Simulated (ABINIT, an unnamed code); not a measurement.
# BaSnF6 (R-3): changed settings of a GW run in ABINIT, part 2 of 2

A base run on BaSnF6 (R-3), then changed inputs.

ABINIT 10.8.3; PBEsol and many-body steps on it, plane waves. Known limits of the many-body steps: not at the basis limit; exchange with frozen shells missing; no spin-orbit coupling; coarse k mesh.

So far. Step 2 (Screening, 2×2×2 mesh, 110 bands, screening to 114.3 eV): Local fields lower ε∞ by 8 %. On a Γ-centred mesh this coarse the value itself is usually too large, while a short band sum pulls it down. Step 3 (Base): The gap on the mesh goes from 5.30 eV to 8.91 eV, a correction of +3.61 eV.

**5. Contour deformation on a plasmon-pole file**

Level of this step: G0W0 on PBEsol, plane waves, norm-conserving pseudopotentials (ABINIT).

File run.abi:

```
acell 3*1.0 Angstrom
rprim 
  3.701286472037 2.136938740979 2.468737320700
  -3.701286472037 2.136938740979 2.468737320700
  0.000000000000 -4.273877481957 2.468737320700
ntypat 3
znucl 56 50 9
natom 8
typat 1 2 3 3 3 3 3 3
xred 
  0.000000000000 0.000000000000 0.000000000000
  0.500000000000 0.500000000000 0.500000000000
  0.270237980000 0.163880790000 0.569378450000
  0.569378450000 0.270237980000 0.163880790000
  0.836119210000 0.430621550000 0.729762020000
  0.430621550000 0.729762020000 0.836119210000
  0.729762020000 0.836119210000 0.430621550000
  0.163880790000 0.569378450000 0.270237980000
pp_dirpath "pseudos"
pseudos "Ba.upf, Sn.upf, F.upf"
ecut 36
ngkpt 2 2 2
nshiftk 1
shiftk 0 0 0
kptopt 1
chksymbreak 0
istwfk *1
occopt 1
irdwfk 1
optdriver 4
nband 110
gwcalctyp 2
ecutsigx 36
symsigma 1
nkptgw 2
kptgw 
  0.5000000000 0.0000000000 0.0000000000
  0.0000000000 0.0000000000 0.0000000000
bdgw 
  32 35
  31 36
ecuteps 4.2
irdscr 1
indata_prefix "in"
outdata_prefix "out"
tmpdata_prefix "tmp"
```

Launch:

```sh
$ OMP_NUM_THREADS=1 mpirun -n 4 abinit run.abi > log
```

The program printed:

```text
.Version 10.8.3 of ABINIT. v10.8.2 released Aug 2026.

 Symmetries : space group R-3 (#148); Bravais hR (rhombohedral)
================================================================================
 Values of the parameters that define the memory need of the present run
     intxc =       0    ionmov =       0      iscf =       7    lmnmax =       6
     lnmax =       6     mgfft =      54  mpssoang =       3    mqgrid =    3001
     natom =       8  nloc_mem =       1    nspden =       1   nspinor =       1
    nsppol =       1      nsym =       6    n1xccc =    2501    ntypat =       3
    occopt =       1   xclevel =       2
-    mband =         110        mffmem =           1         mkmem =           1
       mpw =        8173          nfft =      157464          nkpt =           4
================================================================================
  Rough estimation (10% accuracy) of disk space for files :
================================================================================

--------------------------------------------------------------------------------
------------- Echo of variables that govern the present computation ------------
--------------------------------------------------------------------------------
 -outvars: echo values of preprocessed input variables --------
            acell      1.8897261259E+00  1.8897261259E+00  1.8897261259E+00 Bohr

             bdgw          32      35      31      36
      chksymbreak           0
             ecut      3.60000000E+01 Hartree
          ecuteps      4.20000000E+00 Hartree
         ecutsigx      3.60000000E+01 Hartree
          ecutwfn      3.60000000E+01 Hartree
-          fftalg         312
        gwcalctyp           2
           irdscr           1
           irdwfk           1
[...]
setmesh: FFT mesh size selected  =    50x   50x   50
          total number of points  =       125000

 Number of electrons calculated from density =   66.0000; Expected =   66.0000
 average of density, n =  0.083479
 r_s =    1.4194
 omega_plasma =   27.8704 [eV]

 === KS Band Gaps ===
  >>>> For spin  1
   Minimum direct gap =   5.3077 [eV], located at k-point      :   0.0000  0.0000  0.0000
   Fundamental gap    =   5.2959 [eV], Top of valence bands at :   0.5000  0.0000  0.0000
                                       Bottom of conduction at :   0.0000  0.0000  0.0000
 SIGMA fundamental parameters:
 CONTOUR DEFORMATION
 number of plane-waves for SigmaX                 8173
 number of plane-waves for SigmaC and W            335
 number of plane-waves for wavefunctions          8173
 number of bands                                   110
 number of independent spin polarizations            1
 number of spinorial components                      1
 number of k-points in IBZ                           4
 number of q-points in IBZ                           4
 number of symmetry operations                       6
 number of k-points in BZ                            8
 number of q-points in BZ                            8
 number of frequencies for dSigma/dE                 9
 frequency step for dSigma/dE [eV]                0.25
 number of omega for Sigma on real axis              0
 max omega for Sigma on real axis  [eV]           0.00
 zcut for avoiding poles [eV]                     0.10

 EPSILON^-1 parameters (SCR file):
 dimension of the eps^-1 matrix on file            335
 dimension of the eps^-1 matrix used               335
 number of plane-waves for wavefunctions          8173
 number of bands                                   110
 number of q-points in IBZ                           4
 number of frequencies                               2
 number of real frequencies                          1
 number of imag frequencies                          1

 matrix elements of self-energy operator (all in [eV])

 Perturbative Calculation

--- !ERROR
message: |
    Fatal error

--- !ERROR
message: |
    Fatal error

--- from the log ---
Fatal error
```

Hardware: 4 MPI ranks of Arm Neoverse V2, shared host.

The run stopped with an error.

The fault put into this input: contour deformation on a plasmon-pole file.

**6. The runs together**

```csv
run,mesh,bands,screening cutoff (eV),DFT gap (eV),gap on the mesh (eV),direct (eV),ε∞ used
base,2×2×2,110,114.3,5.296,8.908,8.947,2.42
exchange cutoff,2×2×2,110,114.3,5.296,8.537,8.580,2.42
```

**7. Outcome**

* base: 8.908 eV
* exchange cutoff: 8.537 eV
* known limits: not at the basis limit; exchange with frozen shells missing; no spin-orbit coupling; coarse k mesh

**Reading.** Exchange cutoff: −0.371 eV against base (keys changed: ecutsigx). Bands and cutoff are finite, so the gap is not at the basis limit. The miss can reach some tenths of an eV and take either sign; the mesh is an error of its own. In the G0W0 runs levels were corrected at 2 k points alone, so a gap called «on the mesh» is the least over those, and an edge elsewhere would be missed. The 2×2×2 mesh is coarse for this cell, which bears on the long-range parts of exchange and screening. The norm-conserving file of at least one element keeps a d shell over frozen s and p shells of the same row. Exchange with those shells is missing from the self-energy, an error of 0.3 to 0.9 eV in cases checked, whose sign depends on which edge lies on those atoms. The many-body steps are scalar-relativistic: spin-orbit coupling is not in them.

[Paths, hosts, dates, memory and timing lines, banners, echoed tables and standing remarks are left out of the program output.]

[Logs are printed without paths, hosts, clocks, repeated set-up lines and the standing remarks that a program may print on its own settings, such as how far it seeks lower states.]

[Runs of the session that timed out or met a known fault of the program may be left out.]

[Hosts, paths, dates, database ids (printed as entryN), source tags and the programs' standing remarks are cut or masked in the printed files.]

[G0W0 gaps are taken among the corrected bands and points alone; a level outside them can change the order at an edge.]

[Where the unnamed code stands beside ABINIT at settings called matched, ABINIT's density can come from a denser mesh and the files from another edition; pairs whose starting gaps differed by over 0.03 eV were left out, so agreement reads better than it is.]
